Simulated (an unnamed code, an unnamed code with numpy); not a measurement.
**Strain and the band edges of BaTiO3**

Wanted: volume and shear deformation potentials of BaTiO3, with elastic constants from the same runs. The cell was relaxed beforehand at this level; its volume lies 1.1 % under that of the starting entry.

Method: DFT PBEsol, scalar-relativistic, plane waves, PAW; PAW set soft_1, in the unnamed code.

Report form: the programs' logs are mostly left out.

**1. Starting point**

Symmetry: R3m, No. 160, trigonal system. Conventional cell: a = 5.634 Å, b = 5.634 Å, c = 6.926 Å, α = 90.00°, β = 90.00°, γ = 120.00°. Ba has 12 O at 2.76 to 2.89 Å nearest. Nearest to Ti lie 6 O at 1.88 to 2.12 Å. Nearest to O lie 2 Ti at 1.88 to 2.12 Å and 4 Ba at 2.76 to 2.89 Å. Farther neighbours and most contacts between anions are not listed.

**2. Tighter thresholds**

The runs that follow take small differences, which need a base closer to rest than an ordinary relaxation gives.

Input file input.yaml:

```yaml
crystal:
  lattice:
    - [2.8171771129, 1.6264979645, 2.3086633555]
    - [-2.8171771129, 1.6264979645, 2.3086633555]
    - [0.0, -3.252995929, 2.3086633555]
  atoms:
    - { symbol: Ba, position: [-0.0023727046, -0.0023727046, -0.0023727046] }
    - { symbol: Ti, position: [0.4866353472, 0.4866353472, 0.4866353472] }
    - { symbol: O, position: [0.5095804456, 0.5095804456, 0.0157764662] }
    - { symbol: O, position: [0.0157764662, 0.5095804456, 0.5095804456] }
    - { symbol: O, position: [0.5095804456, 0.0157764662, 0.5095804456] }
kpoints:
  mp_grid: { grid: [6, 6, 6] }
hamiltonian:
  xc: pbesol
  pseudopotentials: { kind: paw, paw: { folder: soft_1 }, xc_functional: pbe }
scf:
  occupations: { method: fixed }
output:
  forces: true
  stress: true
  eigenvalues: true
basis:
  ecutwfc: 600.0
relax:
  adjacent_minimum: "off"
  f_tol: 0.001
  max_steps: 60
  cell: { stress_tol: 0.01 }
```

Started as:

```bash
> dft run input.yaml --threads 4 --pin off --max-ram 16384MiB --backend cpu --events-out ev --progress --plain --runs-dir out
```

Run time: 15 s. Hardware: 4 threads of Arm Neoverse V1, shared host; peak memory 0.38 GiB; 58 s of CPU time.

Little changed from the start: no atom moved by 0.005 Å and no cell edge by 0.1 %.

Numbers from this step:

| Property | Result |
| --- | --- |
| free energy | -10027.6597 eV |
| pressure | 0.001517 GPa |
| energy per atom | -2005.5319 eV |
| volume per atom | 12.69 Å³/atom |
| VBM k | -0.5, -0.5, -0.5 |
| CBM k | 0, 0, 0 |
| gap on the ground-state mesh | 2.319 eV |
| direct gap on the ground-state mesh | 2.625 eV |

**3. Curvature at the band edges**

Central differences along 13 directions give the curvature at each extremum. Two step lengths are used, which the caption names.

Input file input.yaml:

```yaml
crystal:
  lattice:
    - [2.8172912204, 1.6265638445, 2.3083321073]
    - [-2.8172912204, 1.6265638445, 2.3083321073]
    - [0.0, -3.253127689, 2.3083321073]
  atoms:
    - { symbol: Ba, position: [-0.0023408898, -0.0023408898, -0.0023408898] }
    - { symbol: Ti, position: [0.4866226436, 0.4866226436, 0.4866226436] }
    - { symbol: O, position: [0.5095607717, 0.5095607717, 0.0157967029] }
    - { symbol: O, position: [0.0157967029, 0.5095607717, 0.5095607717] }
    - { symbol: O, position: [0.5095607717, 0.0157967029, 0.5095607717] }
kpoints:
  mp_grid: { grid: [6, 6, 6] }
hamiltonian:
  xc: pbesol
  pseudopotentials: { kind: paw, paw: { folder: soft_1 }, xc_functional: pbe }
scf:
  occupations: { method: gaussian, width: 0.01 }
  n_extra_bands: 11
output:
  eigenvalues: true
  eigenstates:
    kpoints:
      - [0.0, 0.0, 0.0]
      - [0.003587087, -0.003587087, 0.0]
      - [0.002071005, 0.002071005, -0.004142011]
      - [0.00293906, 0.00293906, 0.00293906]
      - [0.004000875, -0.001072031, -0.002928844]
      - [0.001072031, -0.004000875, 0.002928844]
      - [0.004614682, -0.000458224, 0.002078229]
      - [0.000458224, -0.004614682, -0.002078229]
      [... 151 more points cut here ...]
basis:
  ecutwfc: 600.0
checkpoint:
  read: start.run
  write: ck
  compress: false
  write_wavefunctions: false
  write_every: 100000
```

Elapsed: 14 s, on 4 threads; peak memory 0.54 GiB.

Numbers from this step:

```yaml
free_energy: -10027.6598 eV
energy_per_atom: -2005.5320 eV
gap: 2.319 eV
least_direct_gap_at_the_extrema: 2.625 eV
```

Principal masses from central differences at 0.008 and 0.03 1/Å; none where several bands meet, where no mass tensor could be fitted or where the gap at the point is too small for a parabola; further search points (duplicates, points on the flank of a listed extremum, points without a mass tensor) are left out; none for the valence maximum, since another band lies close below it and the curvature changes within a few kT or between the two step lengths. Band extrema:

```
      band  point    k1    k2    k3  valleys in the zone  degeneracy  E - E_VBM (eV)  direct gap there (eV)  m1 (m_e)  m2 (m_e)  m3 (m_e)  DOS mass of one valley (m_e)  conductivity mass (m_e)  non-parabolicity (1/eV)
conduction      Γ     0     0     0                    1           2           2.319                  2.625         -         -         -                             -                        -                        -
   valence      T  -0.5  -0.5  -0.5                    1           1               0                  4.417         -         -         -                             -                        -                        -
```

The refined gap is 2.319 eV, within a few meV of the value on the ground-state mesh. Spin–orbit coupling is left out, and with these heavy atoms it can move the edges and change the masses.

**4. Strained cell: uniform, +0.5 %**

Uniform scaling of the cell gives the volume potentials and the stiffness against it.

The cell differs from the one that the last finished run ended in (a 3.989 → 4.009 Å, b 3.989 → 4.009 Å, c 3.989 → 4.009 Å).

Input file input.yaml:

```yaml
crystal:
  lattice:
    - [2.8313776765, 1.6346966637, 2.3198737679]
    - [-2.8313776765, 1.6346966637, 2.3198737679]
    - [0.0, -3.2693933274, 2.3198737679]
  atoms:
    - { symbol: Ba, position: [-0.0023408898, -0.0023408898, -0.0023408898] }
    - { symbol: Ti, position: [0.4866226436, 0.4866226436, 0.4866226436] }
    - { symbol: O, position: [0.5095607717, 0.5095607717, 0.0157967029] }
    - { symbol: O, position: [0.0157967029, 0.5095607717, 0.5095607717] }
    - { symbol: O, position: [0.5095607717, 0.0157967029, 0.5095607717] }
kpoints:
  mp_grid: { grid: [6, 6, 6] }
hamiltonian:
  xc: pbesol
  pseudopotentials: { kind: paw, paw: { folder: soft_1 }, xc_functional: pbe }
scf:
  occupations: { method: gaussian, width: 0.01 }
  n_extra_bands: 8
output:
  forces: true
  stress: true
  eigenvalues: true
  eigenstates: { kpoints: [[0.0, 0.0, 0.0], [0.5, 0.5, 0.5]] }
  write_potential: true
  volumetric_format: npy
basis:
  ecutwfc: 600.0
relax:
  adjacent_minimum: "off"
  f_tol: 0.002
  max_steps: 30
```

Run time: 15 s. Hardware: 4 threads; peak memory 0.43 GiB.

The steps of the relaxation:

| step | energy less that of the first step (eV) | largest force component (eV/Å) |
| --- | --- | --- |
| 1 | 0.0000 | 0.1340 |
| 2 | -0.0004 | 0.1661 |
| 3 | -0.0010 | 0.1359 |
| 4 | -0.0021 | 0.0244 |
| 5 | -0.0023 | 0.0009 |

The run keeps the 6 symmetry operations that it works with, so distortions that break them were not tested.

The atoms that moved most (Å):

```csv
atom,dx,dy,dz,length
Ti2,0.000,0.000,-0.015,0.015
O4,0.004,0.002,0.007,0.009
O5,-0.004,0.002,0.007,0.009
O3,0.000,-0.005,0.007,0.009
Ba1,0.000,0.000,-0.008,0.008
```

Final coordinates:

```
Ba Ti O
1.0
     2.83138    1.63470    2.31987
    -2.83138    1.63470    2.31987
     0.00000   -3.26939    2.31987
Ba Ti O
1 1 3
Direct
  0.99658 0.99658 0.99658
  0.48450 0.48450 0.48450
  0.51012 0.51012 0.01788
  0.01788 0.51012 0.51012
  0.51012 0.01788 0.51012
```

From the run's Fermi level; bands 1 to 20 are filled. Levels at the listed points:

```
 k1   k2   k3  band 18 (eV)  band 19 (eV)  band 20 (eV)  band 21 (eV)  band 22 (eV)  band 23 (eV)
  0    0    0        -1.717        -1.581        -1.581         1.207         1.207         1.373
0.5  0.5  0.5        -1.231        -1.231        -1.207         3.152          3.31          3.31
```

The pressure is -1.75 GPa.

From the first step to the last the energy fell by 0.002 eV, and the largest move was 0.015 Å (Ti2).

**5. Strained cell: uniform, -0.5 %**

The same strain reversed: the difference of the two runs gives the linear term.

The cell differs from the one that the last finished run ended in (a 4.009 → 3.969 Å, b 4.009 → 3.969 Å, c 4.009 → 3.969 Å).

input.yaml: that of step 4 with these lines changed.

```diff
@@ -2,5 +2,5 @@
   lattice:
-    - [2.8313776765, 1.6346966637, 2.3198737679]
-    - [-2.8313776765, 1.6346966637, 2.3198737679]
-    - [0.0, -3.2693933274, 2.3198737679]
+    - [2.8032047643, 1.6184310253, 2.2967904468]
+    - [-2.8032047643, 1.6184310253, 2.2967904468]
+    - [0.0, -3.2368620505, 2.2967904468]
   atoms:
```

Wall time 15 s (4 threads); peak memory 0.42 GiB.

Step by step:

```csv
step,energy less that of the first step (eV),largest force component (eV/Å)
1,0.0000,0.1369
2,-0.0004,0.1619
3,-0.0010,0.1281
4,-0.0019,0.0419
5,-0.0022,0.0018
6,-0.0022,0.0018
```

Forces are held to the 6 operations that the run works with; a distortion that breaks them can't arise in this run.

The atoms that moved most (Å):

```
atom      dx      dy      dz  length
 Ti2   0.000   0.000   0.016   0.016
  O4  -0.004  -0.002  -0.008   0.009
  O5   0.004  -0.002  -0.008   0.009
  O3   0.000   0.005  -0.008   0.009
 Ba1   0.000   0.000   0.007   0.007
```

The relaxed structure:

```xyz
5
Lattice="2.8032 1.6184 2.2968 -2.8032 1.6184 2.2968 0.0000 -3.2369 2.2968" Properties=species:S:1:pos:R:3 pbc="T T T"
Ba    0.0000    0.0000   -0.0089
Ti    0.0000    0.0000    3.3690
O     0.0000    1.6032    2.3692
O    -1.3884   -0.8016    2.3692
O     1.3884   -0.8016    2.3692
```

From the run's Fermi level; bands 1 to 20 are filled. Levels at the listed points:

| k1 | k2 | k3 | band 18 (eV) | band 19 (eV) | band 20 (eV) | band 21 (eV) | band 22 (eV) | band 23 (eV) |
| --- | --- | --- | --- | --- | --- | --- | --- | --- |
| 0 | 0 | 0 | -1.462 | -1.347 | -1.347 | 1.112 | 1.112 | 1.242 |
| 0.5 | 0.5 | 0.5 | -1.123 | -1.123 | -1.112 | 3.367 | 3.461 | 3.461 |

The pressure is 1.96 GPa.

**6. Strained cell: along x, +0.5 %**

A stretch along x gives the potentials and stresses for that axis.

The cell differs from the one that the last finished run ended in (a 3.969 → 3.999 Å, b 3.969 → 3.999 Å, c 3.969 → 3.989 Å, γ 89.9 → 90.2°).

input.yaml: that of step 5 with these lines changed.

```diff
@@ -2,5 +2,5 @@
   lattice:
-    - [2.8032047643, 1.6184310253, 2.2967904468]
-    - [-2.8032047643, 1.6184310253, 2.2967904468]
-    - [0.0, -3.2368620505, 2.2967904468]
+    - [2.8313776765, 1.6265638445, 2.3083321073]
+    - [-2.8313776765, 1.6265638445, 2.3083321073]
+    - [0.0, -3.253127689, 2.3083321073]
   atoms:
```

Wall time 25 s (4 threads); peak memory 0.48 GiB; 99 s of CPU time.

The steps of the relaxation:

```csv
step,energy less that of the first step (eV),largest force component (eV/Å)
1,0.0000,0.0409
2,-0.0001,0.0530
3,-0.0001,0.0413
4,-0.0003,0.0090
5,-0.0003,0.0003
```

The run keeps the 2 symmetry operations that it works with, so distortions that break them were not tested.

Final coordinates:

```xyz
5
Lattice="2.8314 1.6266 2.3083 -2.8314 1.6266 2.3083 0.0000 -3.2531 2.3083" Properties=species:S:1:pos:R:3 pbc="T T T"
Ba    0.0000   -0.0018   -0.0182
Ti    0.0000   -0.0043    3.3655
O     0.0000    1.6081    2.3908
O    -1.3948   -0.8010    2.3911
O     1.3948   -0.8010    2.3911
```

From the run's Fermi level; bands 1 to 20 are filled. Levels at the listed points:

| k1 | k2 | k3 | band 18 (eV) | band 19 (eV) | band 20 (eV) | band 21 (eV) | band 22 (eV) | band 23 (eV) |
| --- | --- | --- | --- | --- | --- | --- | --- | --- |
| 0 | 0 | 0 | -1.624 | -1.515 | -1.498 | 1.168 | 1.177 | 1.32 |
| 0.5 | 0.5 | 0.5 | -1.2 | -1.194 | -1.168 | 3.218 | 3.35 | 3.366 |

From the first step to the last the energy fell by 0.000 eV, and the largest move was 0.006 Å (Ti2).

**7. Strained cell: along x, -0.5 %**

The cell differs from the one that the last finished run ended in (a 3.999 → 3.979 Å, b 3.999 → 3.979 Å, γ 90.2 → 89.6°).

input.yaml: that of step 6 with these lines changed.

```diff
@@ -2,4 +2,4 @@
   lattice:
-    - [2.8313776765, 1.6265638445, 2.3083321073]
-    - [-2.8313776765, 1.6265638445, 2.3083321073]
+    - [2.8032047643, 1.6265638445, 2.3083321073]
+    - [-2.8032047643, 1.6265638445, 2.3083321073]
     - [0.0, -3.253127689, 2.3083321073]
```

Elapsed: 26 s, on 4 threads; peak memory 0.48 GiB; 1.7 min of CPU time.

Step by step:

```
step  energy less that of the first step (eV)  largest force component (eV/Å)
   1                                   0.0000                          0.0420
   2                                  -0.0001                          0.0510
   3                                  -0.0001                          0.0389
   4                                  -0.0003                          0.0119
   5                                  -0.0003                          0.0005
```

The run keeps the 2 symmetry operations that it works with, so distortions that break them were not tested.

The relaxed structure:

```cif
data_structure
_symmetry_space_group_name_H-M 'P 1'
_symmetry_Int_Tables_number 1
_cell_length_a 3.9790
_cell_length_b 3.9790
_cell_length_c 3.9889
_cell_angle_alpha 89.867
_cell_angle_beta 89.867
_cell_angle_gamma 89.580
_cell_volume 63.15
loop_
_atom_site_label
_atom_site_type_symbol
_atom_site_fract_x
_atom_site_fract_y
_atom_site_fract_z
_atom_site_occupancy
Ba1 Ba 0.99812 0.99812 0.99758 1
Ti2 Ti 0.48772 0.48772 0.48634 1
O3 O 0.50914 0.50914 0.01589 1
O4 O 0.01470 0.50953 0.50969 1
O5 O 0.50953 0.01470 0.50969 1
```

From the run's Fermi level; bands 1 to 20 are filled. Levels at the listed points:

```
 k1   k2   k3  band 18 (eV)  band 19 (eV)  band 20 (eV)  band 21 (eV)  band 22 (eV)  band 23 (eV)
  0    0    0        -1.565        -1.434        -1.417         1.141         1.151           1.3
0.5  0.5  0.5        -1.165        -1.161        -1.141         3.296           3.4         3.417
```

First to last step the energy falls by 0.000 eV; the largest move, 0.006 Å, is that of Ti2.

**8. Strained cell: along z, +0.5 %**

A stretch along z gives the potentials and stresses for that axis.

The cell differs from the one that the last finished run ended in (a 3.979 → 3.996 Å, b 3.979 → 3.996 Å; other edges change by under 0.2 %).

input.yaml: that of step 7 with these lines changed.

```diff
@@ -2,5 +2,5 @@
   lattice:
-    - [2.8032047643, 1.6265638445, 2.3083321073]
-    - [-2.8032047643, 1.6265638445, 2.3083321073]
-    - [0.0, -3.253127689, 2.3083321073]
+    - [2.8172912204, 1.6265638445, 2.3198737679]
+    - [-2.8172912204, 1.6265638445, 2.3198737679]
+    - [0.0, -3.253127689, 2.3198737679]
   atoms:
```

The job ended after 17 s (4 threads; peak memory 0.41 GiB; 66 s of CPU time).

From the run's Fermi level; bands 1 to 20 are filled. Levels at the listed points:

| k1 | k2 | k3 | band 18 (eV) | band 19 (eV) | band 20 (eV) | band 21 (eV) | band 22 (eV) | band 23 (eV) |
| --- | --- | --- | --- | --- | --- | --- | --- | --- |
| 0 | 0 | 0 | -1.659 | -1.5 | -1.5 | 1.182 | 1.182 | 1.356 |
| 0.5 | 0.5 | 0.5 | -1.194 | -1.194 | -1.182 | 3.229 | 3.36 | 3.36 |

**9. Strained cell: along z, -0.5 %**

The cell differs from the one that the last finished run ended in (a 3.996 → 3.982 Å, b 3.996 → 3.982 Å, c 3.996 → 3.982 Å, α 89.7 → 90.1°, β 89.7 → 90.1°, γ 89.7 → 90.1°).

input.yaml: that of step 8 with these lines changed.

```diff
@@ -2,5 +2,5 @@
   lattice:
-    - [2.8172912204, 1.6265638445, 2.3198737679]
-    - [-2.8172912204, 1.6265638445, 2.3198737679]
-    - [0.0, -3.253127689, 2.3198737679]
+    - [2.8172912204, 1.6265638445, 2.2967904468]
+    - [-2.8172912204, 1.6265638445, 2.2967904468]
+    - [0.0, -3.253127689, 2.2967904468]
   atoms:
```

Run time: 20 s. Hardware: 4 threads; peak memory 0.4 GiB.

From the run's Fermi level; bands 1 to 20 are filled. Levels at the listed points:

| k1 | k2 | k3 | band 18 (eV) | band 19 (eV) | band 20 (eV) | band 21 (eV) | band 22 (eV) | band 23 (eV) |
| --- | --- | --- | --- | --- | --- | --- | --- | --- |
| 0 | 0 | 0 | -1.528 | -1.433 | -1.433 | 1.138 | 1.138 | 1.264 |
| 0.5 | 0.5 | 0.5 | -1.161 | -1.161 | -1.138 | 3.284 | 3.407 | 3.407 |

**10. Deformation potentials**

Levels of different cells share no zero. Differences between bands need none; single edges are taken against the potential at the nuclei and a deep semicore band.

This step: DFT PBEsol, scalar-relativistic, plane waves, PAW; PAW set soft_1 (unnamed code with numpy post-processing).

Numbers from this step:

```yaml
modulus_for_uniform_scaling_voigt: 123.5 GPa
conduction_volume_potential: 5.969 eV, from the deepest semicore band
valence_volume_potential: -0.387 eV, from the deepest semicore band
longitudinal_constants: 266.5, 266.5, 249.9 GPa, along x, y and z of the run's Cartesian frame, ions relaxed
bulk_modulus: 122.6 GPa
volume_deformation_potential_of_the_gap: 6.356 eV, dE_gap/dlnV
```

Central differences at +-0.005; hydro per unit volume strain; mean over a degenerate set; potential at the nuclei: smooth potential under a Gaussian of 0.2 Å, mean over atoms; neither reference gives absolute potentials; axial rows are left out, since a level close to the edge can cross it under strain. Deformation, by row:

```csv
strain,band,point,kx (Å⁻¹),ky (Å⁻¹),kz (Å⁻¹),"dE/d(strain), from the electrostatic potential at the nuclei (eV)",the same from the deepest semicore band (eV),lowest branch less the mean (eV),highest branch less the mean (eV)
hydro,conduction,Γ,0,0,0,7.296,5.969,0,0
hydro,valence,T,0,0,-1.361,0.939,-0.387,-,-
```

One per cent more volume, by uniform scaling, moves the gap of 2.32 eV by +64 meV.

**11. Summary of results**

```
modulus for uniform scaling (Voigt)     : 123.5 GPa
conduction volume potential             : 5.969 eV, from the deepest semicore band
valence volume potential                : -0.387 eV, from the deepest semicore band
longitudinal constants                  : 266.5, 266.5, 249.9 GPa, along x, y and z of the run's Cartesian frame, ions relaxed
bulk modulus                            : 122.6 GPa
volume deformation potential of the gap : 6.356 eV, dE_gap/dlnV
```

**Reading.** The gap changes by 6.36 eV per unit of uniform volume strain; no pressure coefficient is given, since the simple scheme used here fails for monoclinic and triclinic cells, for very soft cells and where levels near the edge can cross. Uniform shrinking of the cell narrows the gap. Differences between bands need no reference. Shifts of a single edge depend on the reference, and neither one used here is absolute. Spin–orbit coupling is left out, which can shift and split bands of the heavier elements. The PAW files were made for PBE, whichever functional acts on the valence electrons.

[Launcher and loader lines and one remark on files are left out of these logs.]

[Logs are printed without paths, hosts, clocks, repeated set-up lines and the standing remarks that a program may print on its own settings, such as how far it seeks lower states.]

[Hosts, paths, dates, database ids (printed as entryN), source tags and the programs' standing remarks are cut or masked in the printed files.]
